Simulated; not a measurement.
# Angle-resolved view of the (100) face of PbF2 (slab Pb5F12), part 2 of 2

How far below the vacuum do the levels of the (100) face of PbF2 (slab Pb5F12) lie, and where along the normal do they sit?

DFT, PBE, plane-wave PAW, default files, scalar-relativistic (the session's first sound run).

So far, work function, upper face (eV): step 3 (relaxation) 8.14.

### 4. Bands by layer

The main run: bands along the zone's path, each state's share in the top and middle regions, the DOS and the planar potential.

input.yaml reads:

```yaml
crystal:
  lattice:
    - [4.1912481663, 0.0, 0.0]
    - [-4.1912481663, 4.1912481663, 0.0]
    - [0.0, 0.0, 27.8183]
  atoms:
    - { symbol: F, position: [0.5, 0.5, 0.7548863918] }
    - { symbol: F, position: [0.5, 1.0, 0.7548863918] }
    - { symbol: Pb, position: [1.0, 0.5, 0.7215064611] }
    - { symbol: F, position: [0.5, 1.0, 0.6621073539] }
    - { symbol: F, position: [0.5, 0.5, 0.6621073539] }
    - { symbol: Pb, position: [1.0, 1.0, 0.6081934599] }
    - { symbol: F, position: [0.5, 1.0, 0.553268172] }
    - { symbol: F, position: [0.5, 0.5, 0.553268172] }
    - { symbol: Pb, position: [1.0, 0.5, 0.5] }
    - { symbol: F, position: [0.5, 1.0, 0.446731828] }
    - { symbol: F, position: [0.5, 0.5, 0.446731828] }
    - { symbol: Pb, position: [1.0, 1.0, 0.3918065401] }
    - { symbol: F, position: [0.5, 0.5, 0.3378926461] }
    - { symbol: F, position: [0.5, 1.0, 0.3378926461] }
    - { symbol: Pb, position: [1.0, 0.5, 0.2784935389] }
    - { symbol: F, position: [0.5, 1.0, 0.2451136082] }
    - { symbol: F, position: [0.5, 0.5, 0.2451136082] }
kpoints:
  mp_grid: { grid: [12, 12, 1] }
scf:
  occupations: { method: fermi_dirac, width: 0.05 }
  n_extra_bands: 17
hamiltonian:
  xc: pbe
  pseudopotentials: { kind: paw }
output:
  forces: true
  write_potential: true
  volumetric_format: []
  dos:
    projected:
      site_lists:
        layer_1: [1, 0]
        layer_2: [2]
        layer_3: [4, 3]
        middle: [8]
        other_layers: [5, 6, 7, 9, 10, 11, 12, 13, 14, 15, 16]
    de: 0.05
    e_range: [-30, 12]
    method: { smearing: { sigma: 0.15, scheme: gaussian } }
  eigenstates:
    kpoints:
      - [0.5, 0.0, 0.0]
      - [0.45, 0.0, 0.0]
      - [0.4, 0.0, 0.0]
      - [0.35, 0.0, 0.0]
      - [0.3, 0.0, 0.0]
      - [0.25, 0.0, 0.0]
      # [... 22 more points ...]
      - [0.07142857, 0.07142857, 0.0]
      - [0.03571429, 0.03571429, 0.0]
    e_range: [-8.0, 4.0]
    unfold:
      supercell_matrix: [[1, 0, 0], [0, 1, 0], [0, 0, 1]]
      layers:
        axis: 3
        edges: [0.101323, 0.308192, 0.436919, 0.563081, 0.691806, 0.898675]
```

Command:

```bash
dft run input.yaml --threads 4 --pin off --max-ram 14336MiB --backend cpu --events-out ev --progress --plain --runs-dir out
```

Run time: 52 s. Hardware: 4 threads of Arm Neoverse V1, shared host; peak memory 2 GiB.

Numbers from this step:

| Quantity | Value |
| --- | --- |
| free energy | -69235.6868 eV |
| energy at zero smearing | -69235.6698 eV |
| smearing term TS | 0.03398 eV |
| Fermi energy | -0.7045 eV |
| zero of energy | Fermi level |
| share of occupied states in no projected shell | 0.0028 of the occupied states in the window |
| DOS at the Fermi level | 4.249 states/eV/cell |
| work function, upper face | 8.138 eV |
| work function, lower face | 8.138 eV |

A(k,E), total over k along the path and E. Zero: Fermi level.

Values in eV⁻¹, 12 rows by 16 columns, each cell a mean:
```
 0.0  0.0  0.0  0.0  0.0  0.0  0.0  0.0  0.0  0.0  0.0  0.0  0.0  0.0  0.0  0.0
 0.1  0.1  0.1  0.1  0.0  0.1  0.1  0.1  0.1  0.1  0.1  0.1  0.1  0.0  0.1  0.1
 0.2  0.1  0.1  0.1  0.1  0.1  0.1  0.1  0.1  0.1  0.1  0.1  0.1  0.1  0.1  0.1
 2.2  2.1  0.8  0.2  0.2  0.3  1.5  2.0  2.1  2.2  2.1  1.0  0.2  0.2  0.4  1.8
 3.2  3.2  4.1  3.1  2.2  3.8  3.8  3.3  3.3  3.2  3.2  4.0  3.0  2.3  4.0  3.6
12.8 10.8  9.5 11.5 13.6  9.8  6.6  6.4  8.1 10.1  8.9  8.6 11.7 13.3  9.0  6.5
 7.7  9.7 11.8 12.3 11.7 13.3 14.1 14.2 12.0 10.2 11.4 12.4 12.4 11.9 13.5 14.2
 9.1 10.0  9.6  7.8  6.5  8.3 10.3 10.5 10.6 10.2 10.4  9.9  7.7  6.6  8.7 10.3
 1.6  0.9  1.0  1.9  3.0  1.4  0.6  0.6  0.7  0.8  0.7  0.9  2.0  2.8  1.2  0.6
 0.2  0.3  0.8  2.2  2.8  1.8  0.6  0.3  0.3  0.3  0.3  0.8  2.3  2.7  1.6  0.5
 2.8  2.9  3.6  2.8  2.2  3.2  4.4  4.5  3.2  2.9  3.0  3.7  2.8  2.3  3.5  4.5
 2.0  2.1  0.8  0.2  0.2  0.2  0.3  0.5  1.7  2.1  2.0  0.8  0.2  0.2  0.2  0.3
```
Columns: k along the path (Å⁻¹) from 0 to 4.24 (not evenly spaced); rows upwards: E (eV) from -7.7 to 3.7.

A(k,E), top over k along the path and E. Zero: Fermi level.

Values in eV⁻¹, 12 rows by 16 columns, each cell a mean:
```
0.01 0.01 0.01 0.01 0.01 0.01 0.01 0.01 0.01 0.01 0.01 0.01 0.01 0.01 0.01 0.01
0.01 0.01 0.01 0.01 0.01 0.01 0.01 0.01 0.01 0.01 0.01 0.01 0.01 0.01 0.01 0.01
0.06 0.03 0.02 0.02 0.01 0.02 0.02 0.02 0.03 0.03 0.03 0.02 0.02 0.01 0.02 0.02
0.67 0.67 0.22 0.04 0.03 0.06 0.47 0.64 0.66 0.67 0.67 0.27 0.04 0.03 0.08 0.54
0.14 0.17 0.65 0.51 0.22 0.67 0.38 0.18 0.18 0.16 0.15 0.59 0.48 0.26 0.71 0.29
1.91 1.89 1.90 2.67 3.25 2.46 1.91 1.89 1.88 1.87 1.88 1.93 2.78 3.20 2.32 1.90
2.36 2.23 1.90 1.33 1.05 1.37 1.68 1.70 2.00 2.23 2.16 1.82 1.27 1.07 1.45 1.68
1.01 1.18 1.46 1.28 0.95 1.39 1.72 1.76 1.46 1.21 1.30 1.52 1.24 0.98 1.46 1.75
0.14 0.11 0.19 0.54 0.93 0.41 0.15 0.13 0.11 0.11 0.10 0.18 0.59 0.89 0.34 0.14
0.03 0.03 0.06 0.38 0.59 0.25 0.05 0.04 0.03 0.03 0.03 0.06 0.40 0.56 0.19 0.04
0.03 0.06 0.55 0.46 0.23 0.59 0.75 0.70 0.18 0.05 0.08 0.57 0.44 0.25 0.65 0.74
0.73 0.80 0.29 0.03 0.02 0.03 0.09 0.15 0.68 0.82 0.79 0.26 0.03 0.02 0.04 0.10
```
Columns: k along the path (Å⁻¹) from 0 to 4.24 (not evenly spaced); rows upwards: E (eV) from -7.7 to 3.7.

A(k,E), middle over k along the path and E. Zero: Fermi level.

Ten even steps from '0' (0.0 eV⁻¹) to '9' (6.0 eV⁻¹), each cell a mean:
```
000000000000000000000000000000
000000000000000000000000000000
000000000000000000000000000000
000000000000000000000000000000
000000000000000000000000000000
000000000000000000000000000000
000000000000000000000000000000
322211000011222222222110000122
111211111112111111111111111111
000011111110000000000011111100
998655678642111357764456875321
234556766788888755566677667888
112355444456787432224554445678
123554444445544665455544444554
554211111110000112321111111100
000000000000000000000000000000
000000000000000000000000000000
000000100010000000000011001000
000111000011222100001110000122
333211111111111122332111111111
000000000000000000000000000000
000000000000000000000000000000
```
Columns: k along the path (Å⁻¹) from 0 to 4.24 (not evenly spaced); rows upwards: E (eV) from -7.7 to 3.7.

Peaks of A(k,E) at the labelled points: for each region the eleven nearest the zero at most, each over 6 % of that point's highest, and the highest may be left out; weight and spread sum the levels within three half widths or 0.3 eV, so near peaks share levels. Peaks of the spectral function, the first 40 of 143 rows:

```tsv
point	weight on	E (eV)	A (1/eV)	weight near the peak	rms spread of levels (eV)
(½,0)	total	-3.86	16.24	7	0.093
(½,0)	total	-3.44	10.27	4	0.109
(½,0)	total	-3.02	9.29	2	0
(½,0)	total	-2.66	9.935	4	0.141
(½,0)	total	-2.36	13.07	4	0.051
(½,0)	total	-2.3	13.12	4	0.051
(½,0)	total	-1.76	29.87	12	0.082
(½,0)	total	-1.34	10.05	4	0.148
(½,0)	total	-0.44	7.44	3	0.102
(½,0)	total	-0.26	5.435	3	0.102
(½,0)	total	0.6	8.142	2	0.001
(½,0)	top	-7.66	3.453	0.874	0
(½,0)	top	-3.88	1.075	0.421	0.104
(½,0)	top	-3.66	0.988	0.761	0.191
(½,0)	top	-3.44	1.596	0.485	0.1
(½,0)	top	-3	1.793	0.367	0
(½,0)	top	-2.66	4.328	1.332	0.124
(½,0)	top	-2.28	4.81	1.343	0.045
(½,0)	top	-1.76	2.948	0.981	0.075
(½,0)	top	-1.64	2.453	0.981	0.075
(½,0)	top	-1.34	4.067	1.351	0.133
(½,0)	top	0.6	2.809	0.701	0.001
(½,0)	middle	-6.58	4.854	1.235	0.006
(½,0)	middle	-3.78	5.638	2.243	0.086
(½,0)	middle	-3.02	2.619	0.605	0
(½,0)	middle	-2.38	3.381	0.786	0.037
(½,0)	middle	-1.72	12.32	3.823	0.049
(½,0)	middle	-0.42	2.571	1.471	0.104
(½,0)	middle	-0.24	3.811	1.471	0.104
Γ	total	-3.98	16.43	4	0.005
Γ	total	-3.54	9.331	2	0
Γ	total	-3.2	9.866	4	0.143
Γ	total	-2.92	11.14	8	0.209
Γ	total	-2.7	16.92	6	0.107
Γ	total	-2.36	7.735	4	0.224
Γ	total	-2.06	24.91	10	0.105
Γ	total	-1.76	26.42	15	0.178
Γ	total	-1.5	15.25	9	0.142
Γ	total	-1.02	5.286	1	0
Γ	total	-0.56	4.498	1	0
```

The DOS has structure finer than the step of the table below, so its rows give means over 1 eV, whole bins alone (the curve runs from -23.4 to 8.03 eV). Peaks (eV: height): total -21.0: 46.8, -15.2: 52.5, -14.7: 84.7, -1.9: 36.2; F 2p -3.1: 21.0, -1.8: 35.6, -0.4: 7.66; Pb 6s -6.4: 6.93, -0.4: 3.62; Pb 6p -3.7: 2.94, 5.0: 7.50, 6.0: 9.80, 7.4: 13.0; F 2s -21.0: 43.8.

Table of DOS by E, zero at the Fermi level; means over each step; values in states/eV/cell:

```tsv
E (eV)	total	F 2p	Pb 6s	Pb 6p	F 2s	Pb 5d
-22	0.345	7.1e-4	0.0153	0.0168	0.310	0.00202
-21	23.6	0.0186	0.186	1.12	22.0	0.280
-20	0.0413	0	0	2.6e-4	0.0406	3.1e-4
-19	0	0	0	0	0	0
-18	0	0	0	0	0	0
-17	0	0	0	0	0	0
-16	0.237	0.00231	1.1e-5	1.9e-5	2.7e-4	0.235
-15	44.5	0.219	0.00504	0.0119	0.244	44.0
-14	5.27	0.0166	1.4e-4	5.8e-4	0.0308	5.22
-13	0	0	0	0	0	0
-12	0	0	0	0	0	0
-11	0	0	0	0	0	0
-10	0	0	0	0	0	0
-9	0	0	0	0	0	0
-8	0.264	0.110	0.152	6.4e-4	8.8e-4	2.0e-4
-7	3.56	1.34	2.14	0.00719	0.0537	0.00686
-6	5.77	1.81	3.80	0.0330	0.127	0.00438
-5	0.404	0.0716	0.303	0.00525	0.0232	1.9e-4
-4	8.80	7.36	0.0424	1.28	0.0412	0.0255
-3	20.7	18.6	0.0301	1.73	0.101	0.0908
-2	30.8	30.1	0.0611	0.297	0.0346	0.0968
-1	5.66	4.60	0.939	0.0496	0.0291	0.00617
0	5.85	3.76	1.95	0.0644	0.0270	0.00507
1	0.253	0.144	0.0976	0.00867	6.3e-4	1.2e-4
2	0	0	0	0	0	0
3	0	0	0	0	0	0
4	0.253	0.00762	0.00336	0.213	0.0228	0
5	6.21	0.646	0.139	4.92	0.379	0.00268
6	6.60	0.661	0.0487	5.48	0.274	0.00249
7	10.1	1.13	0.0147	8.60	0.139	0.00170
```

Simulated valence spectra by photon energy, shown to 13 eV, since a deeper line would dwarf them at some energies; the 100 % can be that line's tail at the edge; this run's widths, added to any smearing of the DOS itself: Gaussian 0.15 eV, Lorentzian 0.2 eV plus 0.05 an eV of depth. Table of intensity by binding energy, zero at the Fermi level; values in % of the maximum within 13 eV:

```tsv
binding energy (eV)	21.2 eV	40.8 eV	1486.7 eV	8047.8 eV	9251.7 eV
-1.0	1.27	1.46	2.71	2.65	2.79
-0.5	2.15	2.28	3.75	4.06	4.39
0.0	8.96	8.43	13.2	20.4	23.1
0.5	20.8	17.3	27.8	44.6	51.0
1.0	17.6	17.7	17.1	17.4	19.4
1.5	64.3	69.4	39.9	12.5	12.8
2.0	97.9	94.8	62.8	17.4	17.4
2.5	75.9	74.6	53.6	20.6	21.1
3.0	59.4	53.4	46.7	26.1	27.6
3.5	55.4	51.5	45.2	30.8	33.1
4.0	25.8	25.7	23.1	18.1	19.5
4.5	6.37	6.65	9.49	9.75	10.5
5.0	3.61	3.92	9.80	14.2	15.7
5.5	4.01	4.04	15.5	28.8	32.5
6.0	6.89	6.04	27.3	58.1	66.3
6.5	9.16	8.22	33.7	72.7	83.0
7.0	5.62	6.30	21.1	39.2	44.2
7.5	3.22	4.34	14.7	23.4	25.8
8.0	1.35	2.62	11.0	14.0	14.9
8.5	0.738	2.22	10.9	12.0	12.4
9.0	0.515	2.27	12.0	12.5	12.8
9.5	0.395	2.50	13.8	14.1	14.2
10.0	0.319	2.87	16.5	16.5	16.6
10.5	0.266	3.42	20.1	20.0	20.1
11.0	0.226	4.23	25.4	25.2	25.3
11.5	-	5.43	33.2	32.9	32.9
12.0	-	7.30	45.4	45.1	45.1
12.5	-	10.4	66.1	65.9	65.9
```

Maxima picked by a test of local sharpness, so broad peaks and shoulders can be missing; peaks within 0.45 eV of a curve's cut are left out. Valence peaks, by row:

```tsv
photon energy (eV)	binding energy (eV)	height (% of the maximum within 13 eV)	main shell	its share (%)
21.2	6.4	9.349	F 2p	81.62
21.2	3.1	59.7	F 2p	96.39
21.2	1.85	100	F 2p	99.61
21.2	0.45	21.18	F 2p	94.81
40.8	21.05	8.201	F 2s	57.72
40.8	15.05	221.7	Pb 5d	99.67
40.8	6.5	8.248	F 2p	84.75
40.8	1.8	100	F 2p	98.99
40.8	0.5	17.45	F 2p	96.92
1487	21.05	200.3	F 2s	90.54
1487	14.8	1240	Pb 5d	99.59
1487	6.4	34.84	Pb 6s	65.12
1487	3.15	47.63	F 2p	67.57
1487	1.95	63.12	F 2p	85.97
1487	0.4	29.14	Pb 6s	49.27
8048	21.05	107.7	F 2s	79.07
8048	14.8	1243	Pb 5d	99.8
8048	6.35	76.3	Pb 6s	90.5
8048	3.45	30.94	Pb 6p	62.11
8048	0.4	48.23	Pb 6s	90.99
9252	21.05	107.5	F 2s	78.3
9252	14.8	1243	Pb 5d	99.8
9252	6.35	87.31	Pb 6s	91.72
9252	3.5	33.17	Pb 6p	65.07
9252	0.4	55.17	Pb 6s	92.26
```

The planar mean, electrostatic potential oscillates, so the rows of the table below give means over windows of 1 Å about each position, cut where the curve ends. Its maxima inside the range that stand out by 2 % of the span (Å: eV): 8.7: 2.68, 10.0: 1.31, 11.9: 1.47, 13.0: 1.20, 14.8: 1.20, 15.9: 1.47, 17.8: 1.31, 19.1: 2.68. Its minima: 7.1: -5.15, 9.4: -1.35, 10.9: -3.66, 12.5: -1.44, 13.9: -3.51, 15.4: -1.44, 17.0: -3.66, 18.4: -1.35, 20.7: -5.15.

From the Fermi level. Planar mean, electrostatic potential against z; means over each step:

```tsv
z (Å)	planar mean, electrostatic potential (eV)
0	8.14
1	8.14
2	8.14
3	8.14
4	8.14
5	8.10
6	6.18
7	-3.35
8	-2.32
9	0.643
10	-0.278
11	-2.98
12	-0.00368
13	-0.298
14	-2.88
15	-0.224
16	-0.0655
17	-3.03
18	-0.146
19	0.825
20	-3.00
21	-2.17
22	7.18
23	8.12
24	8.14
25	8.14
26	8.14
27	8.14
```

The intensity has structure finer than the step of the table below, so its rows give means over 2 eV, whole bins alone (the curve runs from -23.4 to 1.43 eV). Peaks (eV: height): F K -2.0: 99.7; F K, E along x -2.1: 106; F K, E along y -2.1: 106; F K, E along z -1.7: 112.

Shapes are the site's partial DOS without matrix elements, which overweights lines from ligand s bands. Table of intensity by emission energy less the core level's binding energy, zero at the Fermi level; means over each step; values in % of the unpolarised maximum:

```tsv
emission energy less the core level's binding energy (eV)	F K	F K, E along x	F K, E along y	F K, E along z
-22	0.0537	0.0442	0.0442	0.0724
-20	0.0609	0.0555	0.0555	0.0715
-18	0.0740	0.0762	0.0762	0.0696
-16	0.246	0.275	0.275	0.189
-14	0.296	0.311	0.311	0.267
-12	0.186	0.191	0.191	0.174
-10	0.320	0.336	0.336	0.288
-8	1.63	1.95	1.95	0.991
-6	5.41	5.59	5.59	5.04
-4	29.1	29.1	29.1	29.0
-2	68.8	68.1	68.1	70.1
0	10.5	9.71	9.71	11.8
```

Shapes are the site's partial DOS without matrix elements, which overweights lines from ligand s bands. Emission peaks, by row:

```tsv
line	energy (eV)	height (%)
F K	-6.4	8.129
F K	-1.95	100
F K	-0.45	22.28
F K, E along x	-6.4	8.353
F K, E along x	-2.05	106.5
F K, E along x	-0.45	21.1
F K, E along y	-6.4	8.353
F K, E along y	-2.05	106.5
F K, E along y	-0.45	21.1
F K, E along z	-6.35	7.73
F K, E along z	-3.1	60.75
F K, E along z	-1.7	112.2
F K, E along z	-0.45	24.5
```

Broadened DOS, unweighted empty DOS against E, zero at the Fermi level; read off at these points:

E (eV), broadened DOS, unweighted empty DOS (states/eV/cell) and a bar:
```
    -0.93        0.0 
    -0.62        0.0 
    -0.33        0.3 #
    -0.03        1.8 #####
     0.17        2.7 #######
     0.28        2.7 #######
     0.47        2.0 #####
     0.78        0.6 #
     1.07        0.1 
     1.38        0.0 
     1.68        0.0 
     1.98        0.0 
     2.17        0.0 
     2.48        0.0 
     2.77        0.0 
     3.08        0.0 
     3.38        0.0 
     3.67        0.0 
     3.98        0.1 
     4.28        0.8 ##
     4.47        2.1 #####
     4.78        5.4 ##############
     5.08        7.7 ####################
     5.38        5.7 ###############
     5.67        4.5 ############
     5.97        7.6 ####################
     6.17        8.5 ######################
     6.28        8.2 #####################
     6.47        7.6 ####################
     6.78        8.3 #####################
     7.08       10.4 ###########################
     7.38       11.6 ##############################
```

Recipe: projected DOS times atomic cross section and asymmetry factor (unpolarised light, 45° from the beam), occupied states only, Fermi edge at 300 K, a Lorentzian width of 0.2 eV growing by 0.05 eV per eV of binding energy, and a resolution of 0.15 eV. Each atom is damped by exp[−depth/(λ cos θ)], θ = 30° from the normal, λ from the universal curve. Curves are cut 10 eV under the photon energy, above any shell that the free atom's threshold puts out of reach, or at the lower edge of the window: 11.2 eV at 21.2 eV, 23.4 eV at 40.8 eV, 23.4 eV at 1486.7 eV, 23.4 eV at 8047.8 eV and 23.4 eV at 9251.7 eV. Matrix elements of the solid and inelastic losses aren't modelled, nor non-dipole terms, which matter above 3 keV.

Share of each shell in the spectrum's area (%), by photon energy:

```tsv
shell	21.2 eV	40.8 eV	1486.7 eV	8047.8 eV	9251.7 eV
F 2s	0.0	1.6	13.1	6.6	6.5
F 2p	96.6	34.3	4.3	0.4	0.4
Pb 6s	1.6	0.1	1.8	5.6	6.5
Pb 6p	1.8	0.2	0.5	1.5	1.6
Pb 5d	0.0	63.9	80.4	85.8	85.0
```

Regions along c: top from 19.2 to 25.0 Å, middle from 12.2 to 15.7 Å.

States with weight above 0.08 nearest the zero at (½,0) of the zone, within the window kept, -7.7 to 0.6 eV (levels that the program groups as degenerate share a row):

```tsv
E (eV)	weight, total	weight, top	weight, middle
-1.70	1.00	0.00	0.84
-1.68	1.00	0.00	0.82
-1.63	2.00	0.38	0.33
-1.33	1.00	0.49	0.00
-1.33	1.00	0.49	0.00
-0.49	1.00	0.01	0.29
-0.41	1.00	0.01	0.31
-0.24	1.00	0.00	0.87
0.60	1.00	0.35	0.00
0.60	1.00	0.35	0.00
```

States with weight above 0.08 nearest the zero at Γ of the zone, within the window kept, -7.7 to 0.6 eV (levels that the program groups as degenerate share a row):

```tsv
E (eV)	weight, total	weight, top	weight, middle
-1.81	2.00	0.34	1.11
-1.75	2.00	0.78	0.06
-1.73	2.00	0.54	0.45
-1.65	1.00	0.13	0.15
-1.51	1.00	0.33	0.01
-1.49	1.00	0.31	0.04
-1.43	1.00	0.45	0.03
-1.37	1.00	0.42	0.05
-1.02	1.00	0.08	0.17
-0.56	1.00	0.02	0.49
```

The largest force component on a free atom is 0.015 eV/Å, so the atoms are at rest for these settings too. At the Fermi level the DOS is 4.25 states/eV a cell, and on the broadened curves F 2p holds 62 % of the total there.

### 5. With spin–orbit coupling

This step: DFT, PBE, plane-wave PAW, default files, with spin-orbit coupling.

Spin–orbit coupling splits and shifts levels of heavy atoms, so the bands are solved again with spinors.

input.yaml reads:

```yaml
crystal:
  lattice:
    - [4.1912481663, 0.0, 0.0]
    - [-4.1912481663, 4.1912481663, 0.0]
    - [0.0, 0.0, 27.8183]
  atoms:
    - { symbol: F, position: [0.5, 0.5, 0.7548863918] }
    - { symbol: F, position: [0.5, 1.0, 0.7548863918] }
    - { symbol: Pb, position: [1.0, 0.5, 0.7215064611] }
    - { symbol: F, position: [0.5, 1.0, 0.6621073539] }
    - { symbol: F, position: [0.5, 0.5, 0.6621073539] }
    - { symbol: Pb, position: [1.0, 1.0, 0.6081934599] }
    - { symbol: F, position: [0.5, 1.0, 0.553268172] }
    - { symbol: F, position: [0.5, 0.5, 0.553268172] }
    - { symbol: Pb, position: [1.0, 0.5, 0.5] }
    - { symbol: F, position: [0.5, 1.0, 0.446731828] }
    - { symbol: F, position: [0.5, 0.5, 0.446731828] }
    - { symbol: Pb, position: [1.0, 1.0, 0.3918065401] }
    - { symbol: F, position: [0.5, 0.5, 0.3378926461] }
    - { symbol: F, position: [0.5, 1.0, 0.3378926461] }
    - { symbol: Pb, position: [1.0, 0.5, 0.2784935389] }
    - { symbol: F, position: [0.5, 1.0, 0.2451136082] }
    - { symbol: F, position: [0.5, 0.5, 0.2451136082] }
kpoints:
  mp_grid: { grid: [12, 12, 1] }
  band_path:
    path:
      - [[0.5, 0.0, 0.0], [0.0, 0.0, 0.0], [0.0, 0.5, 0.0]]
      - [[0.5, 0.5, 0.0], [0.0, 0.0, 0.0], [0.5, -0.5, 0.0]]
    npoints: 15
scf:
  occupations: { method: fermi_dirac, width: 0.05 }
  n_extra_bands: 34
hamiltonian:
  xc: pbe
  pseudopotentials: { kind: paw_fr }
output:
  forces: true
  write_potential: true
  volumetric_format: []
  fatbands: true
magnetization:
  noncollinear: true
  spin_orbit: true
```

Wall time 25 min (4 threads); peak memory 7.6 GiB.

This step gave:

* free energy: -69427.4034 eV
* energy at zero smearing: -69427.3861 eV
* smearing term TS: 0.03467 eV
* Fermi energy: -0.7082 eV
* work function, upper face: 8.122 eV
* work function, lower face: 8.122 eV

The electronic bands at the labelled points (eV, zero at the Fermi level; # counts the bands kept):

```tsv
point	#65	#66	#67	#68	#69	#70	#71	#72
(½,0)	-0.40	-0.40	-0.23	-0.23	0.59	0.59	0.59	0.59
0.47 of the way	-0.58	-0.58	-0.29	-0.29	-0.06	-0.06	-0.01	-0.01
Γ	-1.44	-1.44	-1.37	-1.37	-1.01	-1.01	-0.55	-0.55
0.53 of the way	-0.77	-0.77	-0.51	-0.51	-0.39	-0.39	-0.29	-0.29
(0,½)	-0.38	-0.38	-0.31	-0.31	0.10	0.10	0.11	0.11
jump to (½,½)	-0.38	-0.38	-0.31	-0.31	0.10	0.10	0.11	0.11
0.47 of the way	-0.41	-0.41	-0.28	-0.28	0.30	0.30	0.35	0.35
Γ	-1.44	-1.44	-1.37	-1.37	-1.01	-1.01	-0.55	-0.55
0.47 of the way	-0.88	-0.88	-0.64	-0.64	-0.49	-0.49	-0.33	-0.33
(½,−½)	-0.38	-0.38	-0.31	-0.31	0.10	0.10	0.11	0.11
```

Side by side:

```tsv
quantity	this run	base run	difference
work function, upper face (eV)	8.1217	8.1377	-0.0160
work function, lower face (eV)	8.1217	8.1377	-0.0160
```

Of the bands kept, 4 cross the Fermi level on this path (spinor bands, one electron each).

### 6. Results

| Item | Value |
| --- | --- |
| work function | 8.14 eV |

What this shows: The Fermi level of the (100) face of PbF2 (slab Pb5F12) lies 8.14 eV below the vacuum. Only the strongest levels a point were stored, too few to count surface states. At 21.2 eV the valence spectrum has its highest listed peaks within 10.8 eV at 1.9 eV (F 2p) and 3.1 eV (F 2p). At 1486.7 eV the valence spectrum has its highest listed peaks within 13 eV at 0.4 eV (mixed, Pb 6s leading), 1.9 eV (F 2p), 3.1 eV (F 2p) and 6.4 eV (Pb 6s), and the deeper Pb 5d line at 14.8 eV is higher still (without the spin–orbit splitting that a measurement shows). The shell named is the one with most of the intensity, cross sections included, not always the one with most states there. With spin-orbit coupling on, the work function stays within 0.02 eV. Semilocal functionals put filled localised shells such as Pb 5d too near the top of the filled states.

[Logs are printed without paths, hosts, clocks, repeated set-up lines and the standing remarks that a program may print on its own settings, such as how far it seeks lower states.]

[Hosts, paths, dates, database ids (printed as entryN), source tags and the programs' standing remarks are cut or masked in the printed files.]

[Maps of the electrostatic potential energy from the program leave out the sawtooth potential of an applied field or a dipole correction, so their vacuum need not be flat; work functions include it.]
